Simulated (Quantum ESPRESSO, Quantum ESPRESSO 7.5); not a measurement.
**Pt: work function by face**

Aim: the work function of the low-index faces of Pt, their order, and how far the functional matters.

Method: plane-wave DFT, PBE, PseudoDojo norm-conserving pseudopotentials (geometry by pw.x at PBE, GBRV ultrasoft), in Quantum ESPRESSO 7.5.

The experiments to compare with:

“Anisotropic work function of elemental crystals” (2019, arxiv:1902.07811) quotes from earlier work for Pt (clean single-crystal faces): work function of (111) (clean (111) face) 5.91 eV; work function of (100) (clean (100) face, which reconstructs) 5.7 eV; work function of (110) (clean (110) face, which reconstructs) 5.53 eV.

This is a report of a sequence of runs, with most program output left out.

**1. Starting point**

The cell holds 5 atoms: 5 Pt. Its edges and angles: a = 2.772 Å, b = 2.772 Å, c = 25.053 Å, α = 90.0°, β = 90.0°, γ = 60.0°. It derives from Pt. Vacuum lies along c.

**2. Relaxation with pw.x of (111), PBE**

BFGS moves the free atoms until their forces fall under forc_conv_thr; those flagged 0 0 0 are held.

111.relax.in

```
&control
  prefix = '111.relax'
  outdir = './out'
  pseudo_dir = './pseudo'
  nstep = 40
  forc_conv_thr = 0.001
  calculation = 'relax'
/
&system
  ibrav = 0
  nat = 5
  ntyp = 1
  ecutwfc = 40
  ecutrho = 200
  occupations = 'smearing'
  smearing = 'mv'
  degauss = 0.02
/
&electrons
  conv_thr = 1e-07
  mixing_beta = 0.4
  electron_maxstep = 120
  mixing_mode = 'local-TF'
/
&ions
/
ATOMIC_SPECIES
  Pt  195.0840  pt_pbe_v1.4.uspp.F.UPF
CELL_PARAMETERS angstrom
  2.77185858225127 0.00000000000000 0.00000000000000
  1.38592929112563 2.40049994792751 0.00000000000000
  0.00000000000000 0.00000000000000 25.05285222089334
ATOMIC_POSITIONS crystal
  Pt  0.666666666700 0.666666666700 0.319324918754
  Pt  0.000000000000 0.000000000000 0.409662459377
  Pt  0.333333333300 0.333333333300 0.500000000000 0 0 0
  Pt  0.666666666700 0.666666666700 0.590337540623
  Pt  0.000000000000 0.000000000000 0.680675081246
K_POINTS automatic
  12 12 1 0 0 0
```

The run is started by

```bash
OMP_NUM_THREADS=1 mpirun -n 4 pw.x -nk 4 -in 111.relax.in > 111.relax.out
```

Run time: 12 min. Hardware: 4 MPI ranks of AMD EPYC 7571, shared host; peak memory 0.54 GiB; 47 min of CPU time.

The steps of the relaxation:

```csv
step,energy less that of the first step (eV),largest force (eV/Å)
1,0.0000,0.5043
2,-0.0113,0.3855
3,-0.0191,0.2743
4,-0.0260,0.1555
5,-0.0308,0.2496
6,-0.0348,0.2632
7,-0.0394,0.2083
8,-0.0428,0.0867
9,-0.0434,0.0191
```

The atoms that moved most (Å):

```csv
atom,dx,dy,dz,length
Pt1,0.000,0.000,-0.114,0.114
Pt5,0.000,0.000,0.114,0.114
Pt4,0.000,0.000,0.038,0.038
Pt2,0.000,0.000,-0.038,0.038
```

The relaxation lowers the energy by 9 meV an atom. On the free atoms the largest force ends at 0.019 eV/Å.

Numbers from this step:

* free energy: -14332.0455 eV
* Fermi energy: 7.011 eV

**3. Self-consistent run of (111), PBE**

Both faces of the slab are alike, so a plain periodic cell serves and symmetry is kept.

Level of this step: plane-wave DFT, PBE, PseudoDojo norm-conserving pseudopotentials (Quantum ESPRESSO 7.5).

111.pbe.in

```
&control
  prefix = '111.pbe'
  outdir = './out'
  pseudo_dir = './pseudo'
  calculation = 'scf'
  tprnfor = .true.
/
&system
  ibrav = 0
  nat = 5
  ntyp = 1
  ecutwfc = 76
  ecutrho = 304
  occupations = 'smearing'
  smearing = 'mv'
  degauss = 0.02
/
&electrons
  conv_thr = 1e-07
  mixing_beta = 0.4
  electron_maxstep = 120
  mixing_mode = 'local-TF'
/
ATOMIC_SPECIES
  Pt  195.0840  Pt.dojo-sr-pbe-0.4.1-standard.upf
CELL_PARAMETERS angstrom
  2.77185858225127 0.00000000000000 0.00000000000000
  1.38592929112563 2.40049994792751 0.00000000000000
  0.00000000000000 0.00000000000000 25.05285222089334
ATOMIC_POSITIONS crystal
  Pt  0.666666666700 0.666666666700 0.314790545500
  Pt  0.000000000000 0.000000000000 0.408150431000
  Pt  0.333333333300 0.333333333300 0.500000000000
  Pt  0.666666666700 0.666666666700 0.591849569000
  Pt  0.000000000000 0.000000000000 0.685209454500
K_POINTS automatic
  12 12 1 0 0 0
```

The run is started by

```bash
OMP_NUM_THREADS=1 mpirun -n 4 pw.x -nk 4 -in 111.pbe.in > 111.pbe.out
```

Run time: 5.2 min. Hardware: 4 MPI ranks; peak memory 0.9 GiB.

Read from the output:

| Quantity | Value |
| --- | --- |
| free energy | -17766.7844 eV |
| Fermi energy | 7.466 eV |

**4. Electrostatic potential of (111)**

plot_num = 11 writes the bare and Hartree potential. It leaves out exchange and correlation, which fade slowly, so it flattens close to the surface.

111.pbe.pot.in

```
&inputpp
  prefix = '111.pbe'
  outdir = './out'
  filplot = '111.pbe.pot.dat'
  plot_num = 11
/
```

The run is started by

```bash
OMP_NUM_THREADS=1 mpirun -n 4 pp.x -in 111.pbe.pot.in > 111.pbe.pot.out
```

Wall time 2 s (4 MPI ranks); peak memory 0.09 GiB; 6.4 s of CPU time.

Numbers from this step:

| Quantity | Value |
| --- | --- |
| work function of the upper face | 5.732 eV |
| slope of the potential above | 8.51e-5 eV/Å |
| upper vacuum line continued to the top atoms, over the Fermi level | 5.732 eV |
| work function of the lower face | 5.732 eV |
| slope of the potential below | -6.12e-5 eV/Å |
| lower vacuum line continued to the bottom atoms, over the Fermi level | 5.732 eV |

The potential energy, planar mean oscillates, so the rows of the table below give means over windows of 2.41 Å about each position, cut where the curve ends. Its maxima inside the range that stand out by 2 % of the span (Å: eV): 9.0: 0.379, 11.4: -0.216, 13.6: -0.216, 16.1: 0.379. Its minima: 7.9: -38.8, 10.2: -39.1, 12.5: -39.2, 14.8: -39.1, 17.2: -38.8.

Electrostatic potential energy of an electron; zero at the Fermi level. Table of potential energy, planar mean by z; means over each step:

```csv
z (Å),"potential energy, planar mean (eV)"
1.21,5.73
3.62,5.73
6.03,3.89
8.44,-15.2
10.85,-16.1
13.26,-16.4
15.67,-15.9
18.08,-9.66
20.48,5.70
22.90,5.73
```

**5. SCF with pw.x of (111), LDA**

The same atoms under a second functional.

Level of this step: plane-wave DFT, LDA, PseudoDojo norm-conserving pseudopotentials (Quantum ESPRESSO 7.5).

111.lda.in is the input of step 3 with these lines changed:

```diff
@@ -1,3 +1,3 @@
 &control
-  prefix = '111.pbe'
+  prefix = '111.lda'
   outdir = './out'
@@ -24,3 +24,3 @@
 ATOMIC_SPECIES
-  Pt  195.0840  Pt.dojo-sr-pbe-0.4.1-standard.upf
+  Pt  195.0840  Pt.dojo-sr-lda-0.4.1-standard.upf
 CELL_PARAMETERS angstrom
```

The run is started by

```bash
OMP_NUM_THREADS=1 mpirun -n 4 pw.x -nk 4 -in 111.lda.in > 111.lda.out
```

Run time: 3.5 min. Hardware: 4 MPI ranks; peak memory 0.9 GiB.

This step gave:

* free energy: -17779.0539 eV
* Fermi energy: 7.089 eV

**6. Potential by pp.x of (111)**

111.lda.pot.in

```
&inputpp
  prefix = '111.lda'
  outdir = './out'
  filplot = '111.lda.pot.dat'
  plot_num = 11
/
```

The run is started by

```bash
OMP_NUM_THREADS=1 mpirun -n 4 pp.x -in 111.lda.pot.in > 111.lda.pot.out
```

Run time: 2 s. Hardware: 4 MPI ranks; peak memory 0.11 GiB.

This step gave:

| Property | Result |
| --- | --- |
| work function of the upper face | 6.122 eV |
| slope of the potential above | 6.71e-5 eV/Å |
| upper vacuum line continued to the top atoms, over the Fermi level | 6.122 eV |
| work function of the lower face | 6.122 eV |
| slope of the potential below | -4.82e-5 eV/Å |
| lower vacuum line continued to the bottom atoms, over the Fermi level | 6.122 eV |

On (111) the work function under LDA lies +0.39 eV from PBE's.

**7. Relaxing the ions of (100), PBE**

Level of this step: plane-wave DFT, PBE, GBRV ultrasoft pseudopotentials (Quantum ESPRESSO 7.5).

100.relax.in

```
&control
  prefix = '100.relax'
  outdir = './out'
  pseudo_dir = './pseudo'
  nstep = 40
  forc_conv_thr = 0.001
  calculation = 'relax'
/
&system
  ibrav = 0
  nat = 5
  ntyp = 1
  ecutwfc = 40
  ecutrho = 200
  occupations = 'smearing'
  smearing = 'mv'
  degauss = 0.02
/
&electrons
  conv_thr = 1e-07
  mixing_beta = 0.4
  electron_maxstep = 120
  mixing_mode = 'local-TF'
/
&ions
/
ATOMIC_SPECIES
  Pt  195.0840  pt_pbe_v1.4.uspp.F.UPF
CELL_PARAMETERS angstrom
  2.77185858225127 0.00000000000000 0.00000000000000
  0.00000000000000 2.77185858225127 0.00000000000000
  0.00000000000000 0.00000000000000 23.84000000000000
ATOMIC_POSITIONS crystal
  Pt  0.000000000000 0.000000000000 0.335570469799
  Pt  0.500000000000 0.500000000000 0.417785234899
  Pt  0.000000000000 0.000000000000 0.500000000000 0 0 0
  Pt  0.500000000000 0.500000000000 0.582214765101
  Pt  0.000000000000 0.000000000000 0.664429530201
K_POINTS automatic
  12 12 1 0 0 0
```

The run is started by

```bash
OMP_NUM_THREADS=1 mpirun -n 4 pw.x -nk 4 -in 100.relax.in > 100.relax.out
```

Elapsed: 14 min, on 4 MPI ranks; peak memory 0.62 GiB.

The steps of the relaxation:

```csv
step,energy less that of the first step (eV),largest force (eV/Å)
1,0.0000,0.2336
2,-0.0026,0.1858
3,-0.0053,0.1411
4,-0.0089,0.1448
5,-0.0131,0.1375
6,-0.0164,0.1069
7,-0.0175,0.0805
8,-0.0179,0.0550
9,-0.0182,0.0155
```

The atoms that moved most (Å):

```csv
atom,dx,dy,dz,length
Pt1,0.000,0.000,-0.062,0.062
Pt5,0.000,0.000,0.062,0.062
Pt2,0.000,0.000,-0.051,0.051
Pt4,0.000,0.000,0.051,0.051
```

The relaxation lowers the energy by 4 meV an atom. On the free atoms the largest force ends at 0.015 eV/Å.

Numbers from this step:

| Property | Result |
| --- | --- |
| free energy | -14331.4843 eV |
| Fermi energy | 5.883 eV |

**8. Ground state of (100), PBE**

Level of this step: plane-wave DFT, PBE, PseudoDojo norm-conserving pseudopotentials (Quantum ESPRESSO 7.5).

100.pbe.in

```
&control
  prefix = '100.pbe'
  outdir = './out'
  pseudo_dir = './pseudo'
  calculation = 'scf'
  tprnfor = .true.
/
&system
  ibrav = 0
  nat = 5
  ntyp = 1
  ecutwfc = 76
  ecutrho = 304
  occupations = 'smearing'
  smearing = 'mv'
  degauss = 0.02
/
&electrons
  conv_thr = 1e-07
  mixing_beta = 0.4
  electron_maxstep = 120
  mixing_mode = 'local-TF'
/
ATOMIC_SPECIES
  Pt  195.0840  Pt.dojo-sr-pbe-0.4.1-standard.upf
CELL_PARAMETERS angstrom
  2.77185858225127 0.00000000000000 0.00000000000000
  0.00000000000000 2.77185858225127 0.00000000000000
  0.00000000000000 0.00000000000000 23.84000000000000
ATOMIC_POSITIONS crystal
  Pt  0.000000000000 0.000000000000 0.332951485800
  Pt  0.500000000000 0.500000000000 0.415649832700
  Pt  0.000000000000 0.000000000000 0.500000000000
  Pt  0.500000000000 0.500000000000 0.584350167300
  Pt  0.000000000000 0.000000000000 0.667048514200
K_POINTS automatic
  12 12 1 0 0 0
```

The run is started by

```bash
OMP_NUM_THREADS=1 mpirun -n 4 pw.x -nk 4 -in 100.pbe.in > 100.pbe.out
```

Wall time 5.5 min (4 MPI ranks); peak memory 1.1 GiB.

Read from the output:

| Quantity | Value |
| --- | --- |
| free energy | -17766.2240 eV |
| Fermi energy | 6.298 eV |

**9. Potential by pp.x of (100)**

100.pbe.pot.in

```
&inputpp
  prefix = '100.pbe'
  outdir = './out'
  filplot = '100.pbe.pot.dat'
  plot_num = 11
/
```

The run is started by

```bash
OMP_NUM_THREADS=1 mpirun -n 4 pp.x -in 100.pbe.pot.in > 100.pbe.pot.out
```

It took 2.2 s on 4 MPI ranks; peak memory 0.19 GiB; 6.8 s of CPU time.

Numbers from this step:

| Property | Result |
| --- | --- |
| work function of the upper face | 5.702 eV |
| slope of the potential above | 7.57e-5 eV/Å |
| upper vacuum line continued to the top atoms, over the Fermi level | 5.701 eV |
| work function of the lower face | 5.702 eV |
| slope of the potential below | -5.42e-5 eV/Å |
| lower vacuum line continued to the bottom atoms, over the Fermi level | 5.702 eV |

Electrostatic potential energy of an electron; zero at the Fermi level. The potential energy, planar mean by z:

z (Å), potential energy, planar mean (eV) and a bar from the least value:
```
      0.0        5.7 ##############################
      0.5        5.7 ##############################
      1.0        5.7 ##############################
      1.5        5.7 ##############################
      2.0        5.7 ##############################
      2.5        5.7 ##############################
      3.0        5.7 ##############################
      3.5        5.7 ##############################
      4.0        5.7 ##############################
      4.5        5.7 ##############################
      5.0        5.7 ##############################
      5.5        5.6 ##############################
      6.0        5.4 ##############################
      6.5        4.5 #############################
      7.0        0.7 ##########################
      7.5      -16.5 #############
      8.0      -32.4 
      8.5      -10.7 #################
      9.0       -2.8 #######################
      9.5      -19.0 ###########
     10.0      -32.3 
     10.5       -9.8 ##################
     11.0       -2.6 ########################
     11.5      -18.4 ###########
     12.0      -32.6 
     12.5      -10.3 #################
     13.0       -2.6 ########################
     13.5      -17.8 ############
     14.0      -32.6 
     14.5      -10.8 #################
     15.0       -2.7 #######################
     15.5      -18.9 ###########
     16.0      -31.8 #
     16.5       -8.2 ###################
     17.0        2.6 ############################
     17.5        5.0 #############################
     18.0        5.5 ##############################
     18.5        5.7 ##############################
     19.0        5.7 ##############################
     19.5        5.7 ##############################
     20.0        5.7 ##############################
     20.5        5.7 ##############################
     21.0        5.7 ##############################
     21.5        5.7 ##############################
     22.0        5.7 ##############################
     22.5        5.7 ##############################
     23.0        5.7 ##############################
     23.5        5.7 ##############################
```

**10. Ground state of (100), LDA**

Level of this step: plane-wave DFT, LDA, PseudoDojo norm-conserving pseudopotentials (Quantum ESPRESSO 7.5).

100.lda.in is the input of step 8 with these lines changed:

```diff
@@ -1,3 +1,3 @@
 &control
-  prefix = '100.pbe'
+  prefix = '100.lda'
   outdir = './out'
@@ -24,3 +24,3 @@
 ATOMIC_SPECIES
-  Pt  195.0840  Pt.dojo-sr-pbe-0.4.1-standard.upf
+  Pt  195.0840  Pt.dojo-sr-lda-0.4.1-standard.upf
 CELL_PARAMETERS angstrom
```

The run is started by

```bash
OMP_NUM_THREADS=1 mpirun -n 4 pw.x -nk 4 -in 100.lda.in > 100.lda.out
```

Run time: 5.5 min. Hardware: 4 MPI ranks; peak memory 1.1 GiB; 22 min of CPU time.

This step gave:

* free energy: -17778.3882 eV
* Fermi energy: 5.922 eV

**11. Potential by pp.x of (100)**

100.lda.pot.in

```
&inputpp
  prefix = '100.lda'
  outdir = './out'
  filplot = '100.lda.pot.dat'
  plot_num = 11
/
```

The run is started by

```bash
OMP_NUM_THREADS=1 mpirun -n 4 pp.x -in 100.lda.pot.in > 100.lda.pot.out
```

Elapsed: 2 s, on 4 MPI ranks; peak memory 0.11 GiB.

This step gave:

* work function of the upper face: 6.087 eV
* slope of the potential above: 6.18e-5 eV/Å
* upper vacuum line continued to the top atoms, over the Fermi level: 6.086 eV
* work function of the lower face: 6.087 eV
* slope of the potential below: -4.43e-5 eV/Å
* lower vacuum line continued to the bottom atoms, over the Fermi level: 6.087 eV

On (100) the work function under LDA lies +0.38 eV from PBE's.

**12. Relaxation with pw.x of (110), PBE**

Level of this step: plane-wave DFT, PBE, GBRV ultrasoft pseudopotentials (Quantum ESPRESSO 7.5).

System of this step: Pt(110), 7 layers. The cell holds 7 atoms: 7 Pt. Cell: a = 3.920 Å, b = 2.772 Å, c = 24.316 Å, α = 90.0°, β = 90.0°, γ = 90.0°. It derives from Pt. Vacuum lies along c.

110.relax.in

```
&control
  prefix = '110.relax'
  outdir = './out'
  pseudo_dir = './pseudo'
  nstep = 40
  forc_conv_thr = 0.001
  calculation = 'relax'
/
&system
  ibrav = 0
  nat = 7
  ntyp = 1
  ecutwfc = 40
  ecutrho = 200
  occupations = 'smearing'
  smearing = 'mv'
  degauss = 0.02
/
&electrons
  conv_thr = 1e-07
  mixing_beta = 0.4
  electron_maxstep = 120
  mixing_mode = 'local-TF'
/
&ions
/
ATOMIC_SPECIES
  Pt  195.0840  pt_pbe_v1.4.uspp.F.UPF
CELL_PARAMETERS angstrom
  3.92000000000000 0.00000000000000 0.00000000000000
  0.00000000000000 2.77185858225127 0.00000000000000
  0.00000000000000 0.00000000000000 24.31557574675380
ATOMIC_POSITIONS crystal
  Pt  0.000000000000 0.000000000000 0.329007220858
  Pt  0.500000000000 0.500000000000 0.386004813905
  Pt  0.000000000000 0.000000000000 0.443002406953 0 0 0
  Pt  0.500000000000 0.500000000000 0.500000000000 0 0 0
  Pt  0.000000000000 0.000000000000 0.556997593047 0 0 0
  Pt  0.500000000000 0.500000000000 0.613995186095
  Pt  0.000000000000 0.000000000000 0.670992779142
K_POINTS automatic
  8 12 1 0 0 0
```

The run is started by

```bash
OMP_NUM_THREADS=1 mpirun -n 4 pw.x -nk 4 -in 110.relax.in > 110.relax.out
```

Run time: 38 min. Hardware: 4 MPI ranks; peak memory 0.99 GiB; 2.5 h of CPU time.

Step by step:

```csv
step,energy less that of the first step (eV),largest force (eV/Å)
1,0.0000,1.1505
2,-0.0586,0.9189
3,-0.1073,0.6750
4,-0.1519,0.3418
5,-0.1661,0.1085
6,-0.1670,0.1143
7,-0.1681,0.0985
8,-0.1694,0.0513
9,-0.1698,0.0146
```

The atoms that moved most (Å):

```csv
atom,dx,dy,dz,length
Pt2,0.000,0.000,-0.146,0.146
Pt6,0.000,0.000,0.146,0.146
Pt7,0.000,0.000,-0.028,0.028
Pt1,0.000,0.000,0.028,0.028
```

The relaxation lowers the energy by 24 meV an atom. On the free atoms the largest force ends at 0.015 eV/Å.

This step gave:

| Quantity | Value |
| --- | --- |
| free energy | -20063.9726 eV |
| Fermi energy | 5.805 eV |

[end of part 1 of 2]

[Logs are printed without paths, hosts, clocks, repeated set-up lines and the standing remarks that a program may print on its own settings, such as how far it seeks lower states.]

[Hosts, paths, dates, database ids (printed as entryN), source tags and the programs' standing remarks are cut or masked in the printed files.]

[Maps of the electrostatic potential energy from the unnamed code leave out the sawtooth potential of an applied field or a dipole correction, so their vacuum need not be flat; planar profiles and work functions include it.]
